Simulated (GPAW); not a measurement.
## CsCaF3 (Pm-3m): changed settings of a GW run in GPAW

A base run on CsCaF3 (Pm-3m), then changed inputs.

Method: LDA and many-body steps on it, plane waves, in GPAW 26.7.0.

### 1. The starting structure

Symmetry: Pm-3m, No. 221, cubic system. The conventional cell has a = 4.521 Å, b = 4.521 Å, c = 4.521 Å, α = 90.00°, β = 90.00°, γ = 90.00°. Cs has 12 F at 3.20 Å nearest. Nearest to Ca lie 6 F at 2.26 Å. F has 2 Ca at 2.26 Å and 4 Cs at 3.20 Å nearest. Farther neighbours and most contacts between anions are not listed.

Structure file:

```xyz
5
Lattice="4.5205 0.0000 0.0000 0.0000 4.5205 0.0000 0.0000 0.0000 4.5205" Properties=species:S:1:pos:R:3 pbc="T T T"
Cs    0.0000    0.0000    0.0000
Ca    2.2603    2.2603    2.2603
F     0.0000    2.2603    2.2603
F     2.2603    0.0000    2.2603
F     2.2603    2.2603    0.0000
```

The cell and positions are those that the Materials Project relaxed with its own functionals (PBE, PBE+U or r2SCAN), kept fixed. Spin-orbit coupling is left out unless a step names it.

### 2. Base

This step: GPAW 26.7.0; G0W0 on LDA, plane waves, PAW.

G0W0 replaces the xc potential by the self-energy, built once from these orbitals. Only a window of levels is corrected, while the sums run over the empty bands that the input names.

File run.py:

```python
import json
import numpy as np
from gpaw.mpi import world
from gpaw.response.g0w0 import G0W0

gw = G0W0('full.gpw',
    filename='gw',
    kpts=[0, 3],
    bands=(18, 22),
    ecut=39,
    nbands=51,
    integrate_gamma='WS',
    ppa=True)
gw.calculate()
res = {mode: {k: v for k, v in r.items() if k != 'sigma_eskwn'}
       for mode, r in gw.all_results.items()}

if world.rank == 0:
    with open('result.json', 'w') as f:
        json.dump(res, f, default=lambda x: x.tolist())
```

Run with:

```console
$ mpirun -n 4 gpaw python run.py
```

Numbers of over 12 decimals in the logs are rounded to 6 here.

The program printed:

```text
Using integrator: PointIntegrator
FrequencyGridDescriptor(from 0.000+0.000j to 0.000+27.211j eV, 2 points)
Nonperiodic BCs:  [False False False]
Using integrator: PointIntegrator
FrequencyGridDescriptor(from 0.000+0.000j to 0.000+27.211j eV, 2 points)
Nonperiodic BCs:  [False False False]
  ___  _ _ _
 |   || | | |
 | | || | | |
 |__ ||_____|
 |___|

BZ k-points: Symmetries present (total): 48

  [... matrices ...]
8 k-points: 2 x 2 x 2 Monkhorst-Pack grid + [1/4,1/4,1/4]
4 k-points in the irreducible part of the Brillouin zone
       k-points in crystal coordinates                weights
   0:     0.00000000    0.00000000    0.00000000          1/8
   1:     0.50000000    0.00000000    0.00000000          3/8
   2:     0.50000000    0.50000000    0.00000000          3/8
   3:     0.50000000    0.50000000    0.50000000          1/8

Distributing spins, k-points and bands (1 x 2 x 4) over 4 processes
Number of blocks: 1

Quasi particle states:
k-points (IBZ indices): [0, 3]
Band range: (18, 22)
  [... matrices ...]
Computational parameters:
Plane wave cut-off: 39 eV
Number of bands: 51
Coulomb cutoff: None
Broadening: 0.1 eV

fxc modes: GW
Kernel: RPA
Using Godby-Needs plasmon-pole approximation:
  Fitting energy: i*E0, E0 = 1.000 Hartree
Summing all q:

Calculating screened Coulomb potential
No Coulomb truncation
FrequencyGridDescriptor(from 0.000+0.000j to 0.000+27.211j eV, 2 points)
Removing empty qpoint cache files...

Calculating chi0 body with:
    Ground state adapter containing:
    Number of spins: 1
    Number of kpoints: 8
    Number of irreducible kpoints: 4
    Number of completely occupied states: 20
    Number of partially occupied states: 20
    Occupied states memory: 6.006775 M / cpu

    Linear response parametrization:
    q_c: [0.0, 0.0, 0.0]
    Number of frequency points: 2
    Planewave cutoff: 39.0
    Number of bands: 51
    Number of planewaves: 57
    Broadening (eta): 1e-06
    comm.size: 4
    kncomm.size: 4
    blockcomm.size: 1

    Memory estimate of potentially large arrays:
        chi0_wGG: 0.099152 M / cpu
Integrating chi0 body.

Symmetries of q_c:
    Direct symmetries (Uq -> q): 48
    Indirect symmetries (TUq -> q): 0
In total 48 allowed symmetries.

  [... matrices ...]
4 groups of equivalent kpoints. 50.0% reduction.

Integral kind: response function
Integrating chi0 head and wings.

Symmetries of q_c:
    Direct symmetries (Uq -> q): 48
    Indirect symmetries (TUq -> q): 0
In total 48 allowed symmetries.

  [... matrices ...]
4 groups of equivalent kpoints. 50.0% reduction.

Integral kind: response function wings

Calculating chi0 body with:
    Ground state adapter containing:
    Number of spins: 1
    Number of kpoints: 8
    Number of irreducible kpoints: 4
    Number of completely occupied states: 20
    Number of partially occupied states: 20
    Occupied states memory: 6.006775 M / cpu

    Linear response parametrization:
[... the further q-points ...]

Results:
f:      Occupation numbers
eps:     KS-eigenvalues [eV]
vxc:     KS vxc [eV]
exx:     Exact exchange [eV]
sigma:   Self-energies [eV]
dsigma:  Self-energy derivatives
Z:       Renormalization factors
qp:      QP-energies [eV]

k-point 0 (0): (0.000, 0.000, 0.000)                GW
band       f     eps     vxc     exx   sigma  dsigma       Z      qp
                                                                   GW
  18   1.000   0.709 -23.530 -30.780   4.680  -0.240   0.807  -1.365
  19   1.000   0.709 -23.530 -30.780   4.680  -0.240   0.807  -1.365
  20   0.000   7.542 -10.990  -5.923  -2.751  -0.129   0.886   9.594
  21   0.000   8.728  -9.856  -4.835  -2.543  -0.128   0.887  10.925

k-point 1 (3): (0.500, 0.500, 0.500)                GW
band       f     eps     vxc     exx   sigma  dsigma       Z      qp
                                                                   GW
  18   1.000   0.734 -23.474 -30.963   4.792  -0.247   0.802  -1.430
  19   1.000   0.734 -23.474 -30.963   4.792  -0.247   0.802  -1.430
  20   0.000   9.519 -10.697  -5.515  -2.536  -0.129   0.886  11.862
  21   0.000   9.519 -10.697  -5.515  -2.538  -0.129   0.886  11.860
```

Run time: 7.6 s. Hardware: 4 MPI ranks of Arm Neoverse V1, shared host; peak memory 1.1 GiB; 30 s of CPU time.

Numbers from this step:

```yaml
g0w0_gap_on_the_points_computed: 10.96 eV
least_direct_g0w0_gap_on_the_computed_points: 10.96 eV
z_at_the_valence_top: 0.8068
z_at_the_conduction_bottom: 0.8859
starting_gap_on_the_mesh: 6.808 eV
k_of_the_valence_top: 0, 0, 0
k_of_the_conduction_bottom: 0, 0, 0
```

The gap on the mesh goes from 6.81 eV to 10.96 eV, a correction of +4.15 eV.

### 3. Fit frequency of the plasmon pole

run.py: that of step 2 with these lines changed.

```diff
@@ -9,6 +9,7 @@
     bands=(18, 22),
-    ecut=39,
-    nbands=51,
+    ecut=52,
+    nbands=78,
     integrate_gamma='WS',
-    ppa=True)
+    ppa=True,
+    E0=50.0)
 gw.calculate()
```

Run with:

```console
$ mpirun -n 4 gpaw python run.py
```

The program printed:

```text
Using integrator: PointIntegrator
FrequencyGridDescriptor(from 0.000+0.000j to 0.000+50.000j eV, 2 points)
Nonperiodic BCs:  [False False False]
Using integrator: PointIntegrator
FrequencyGridDescriptor(from 0.000+0.000j to 0.000+50.000j eV, 2 points)
Nonperiodic BCs:  [False False False]
  ___  _ _ _
 |   || | | |
 | | || | | |
 |__ ||_____|
 |___|

BZ k-points: Symmetries present (total): 48

  [... matrices ...]
8 k-points: 2 x 2 x 2 Monkhorst-Pack grid + [1/4,1/4,1/4]
4 k-points in the irreducible part of the Brillouin zone
       k-points in crystal coordinates                weights
   0:     0.00000000    0.00000000    0.00000000          1/8
   1:     0.50000000    0.00000000    0.00000000          3/8
   2:     0.50000000    0.50000000    0.00000000          3/8
   3:     0.50000000    0.50000000    0.50000000          1/8

Distributing spins, k-points and bands (1 x 2 x 4) over 4 processes
Number of blocks: 1

Quasi particle states:
k-points (IBZ indices): [0, 3]
Band range: (18, 22)
  [... matrices ...]
Computational parameters:
Plane wave cut-off: 52 eV
Number of bands: 78
Coulomb cutoff: None
Broadening: 0.1 eV

fxc modes: GW
Kernel: RPA
Using Godby-Needs plasmon-pole approximation:
  Fitting energy: i*E0, E0 = 1.837 Hartree
Summing all q:

Calculating screened Coulomb potential
No Coulomb truncation
FrequencyGridDescriptor(from 0.000+0.000j to 0.000+50.000j eV, 2 points)
Removing empty qpoint cache files...

Calculating chi0 body with:
    Ground state adapter containing:
    Number of spins: 1
    Number of kpoints: 8
    Number of irreducible kpoints: 4
    Number of completely occupied states: 20
    Number of partially occupied states: 20
    Occupied states memory: 6.006775 M / cpu

    Linear response parametrization:
    q_c: [0.0, 0.0, 0.0]
    Number of frequency points: 2
    Planewave cutoff: 52.0
    Number of bands: 78
    Number of planewaves: 81
    Broadening (eta): 1e-06
    comm.size: 4
    kncomm.size: 4
    blockcomm.size: 1

    Memory estimate of potentially large arrays:
        chi0_wGG: 0.200226 M / cpu
Integrating chi0 body.

Symmetries of q_c:
    Direct symmetries (Uq -> q): 48
    Indirect symmetries (TUq -> q): 0
In total 48 allowed symmetries.

  [... matrices ...]
4 groups of equivalent kpoints. 50.0% reduction.

Integral kind: response function
Integrating chi0 head and wings.

Symmetries of q_c:
    Direct symmetries (Uq -> q): 48
    Indirect symmetries (TUq -> q): 0
In total 48 allowed symmetries.

  [... matrices ...]
4 groups of equivalent kpoints. 50.0% reduction.

Integral kind: response function wings

Calculating chi0 body with:
    Ground state adapter containing:
    Number of spins: 1
    Number of kpoints: 8
    Number of irreducible kpoints: 4
    Number of completely occupied states: 20
    Number of partially occupied states: 20
    Occupied states memory: 6.006775 M / cpu

    Linear response parametrization:
[... the further q-points ...]

Results:
f:      Occupation numbers
eps:     KS-eigenvalues [eV]
vxc:     KS vxc [eV]
exx:     Exact exchange [eV]
sigma:   Self-energies [eV]
dsigma:  Self-energy derivatives
Z:       Renormalization factors
qp:      QP-energies [eV]

k-point 0 (0): (0.000, 0.000, 0.000)                GW
band       f     eps     vxc     exx   sigma  dsigma       Z      qp
                                                                   GW
  18   1.000   0.709 -23.530 -30.780   4.945  -0.223   0.817  -1.176
  19   1.000   0.709 -23.530 -30.780   4.945  -0.223   0.817  -1.176
  20   0.000   7.542 -10.990  -5.923  -3.056  -0.124   0.890   9.332
[...]
k-point 1 (3): (0.500, 0.500, 0.500)                GW
band       f     eps     vxc     exx   sigma  dsigma       Z      qp
                                                                   GW
[...]
20   0.000   9.519 -10.697  -5.515  -2.934  -0.125   0.889  11.515
  21   0.000   9.519 -10.697  -5.515  -2.935  -0.125   0.889  11.515
```

Wall time 12 s (4 MPI ranks); peak memory 1.2 GiB; 46 s of CPU time.

This step gave:

| Item | Value |
| --- | --- |
| G0W0 gap on the points computed | 10.51 eV |
| least direct G0W0 gap on the computed points | 10.51 eV |
| Z at the valence top | 0.8174 |
| Z at the conduction bottom | 0.8899 |
| starting gap on the mesh | 6.808 eV |
| k of the valence top | 0, 0, 0 |
| k of the conduction bottom | 0, 0, 0 |

Against G0W0 in GPAW (2×2×2 mesh, 51 bands, screening to 39 eV, Godby-Needs plasmon pole), the gap moves by −0.451 eV.

### 4. Unknown treatment of q = 0

run.py: that of step 3 with these lines changed.

```diff
@@ -11,5 +11,4 @@
     nbands=78,
-    integrate_gamma='WS',
-    ppa=True,
-    E0=50.0)
+    integrate_gamma='analytic',
+    ppa=True)
 gw.calculate()
```

Run with:

```console
$ mpirun -n 4 gpaw python run.py
```

The program printed:

```text

--- the script ended with ---
KeyError: 'analytic'
```

Run time: 12 s. Hardware: 4 MPI ranks; peak memory 0.48 GiB.

The run stopped with an error after 12 s.

The fault put into this input: unknown treatment of q = 0.

### 5. Side by side

Times are wall times on 4 MPI ranks of Arm Neoverse V1, shared host, good to a factor of about two.

```
                              run   mesh  bands  screening cutoff (eV)  DFT gap (eV)  gap on the mesh (eV)  direct (eV)   time
                             base  2×2×2     51                     39         6.808                10.959       10.959  7.6 s
fit frequency of the plasmon pole  2×2×2     78                     52         6.808                10.508       10.508   12 s
```

### 6. Results

```
base                              : 10.959 eV
fit frequency of the plasmon pole : 10.508 eV
known limits                      : not at the basis limit; no spin-orbit coupling; coarse k mesh
```

**Reading.** Fit frequency of the plasmon pole: −0.451 eV against base (keys changed: ecut_chi, nbands and E0; the shift is their joint effect). Bands and cutoff are finite, so the gap is not at the basis limit. The miss can reach some tenths of an eV and take either sign; the mesh is an error of its own. These stock PAW sets were not made for GW. In the G0W0 runs levels were corrected at 2 k points alone, so a gap called «on the mesh» is the least over those, and an edge elsewhere would be missed. The 2×2×2 mesh is coarse for this cell, which bears on the long-range parts of exchange and screening. This is the ideal cubic cell; many perovskites, halides above all, are cubic only on average, and local tilts or off-centring can widen the gap. The many-body steps are scalar-relativistic: spin-orbit coupling is not in them.

[Paths, hosts, dates, memory and timing lines, banners, echoed tables and standing remarks are left out of the program output.]

[Logs are printed without paths, hosts, clocks, repeated set-up lines and the standing remarks that a program may print on its own settings, such as how far it seeks lower states.]

[Runs of the session that timed out or met a known fault of the program may be left out.]

[Hosts, paths, dates, database ids (printed as entryN), source tags and the programs' standing remarks are cut or masked in the printed files.]
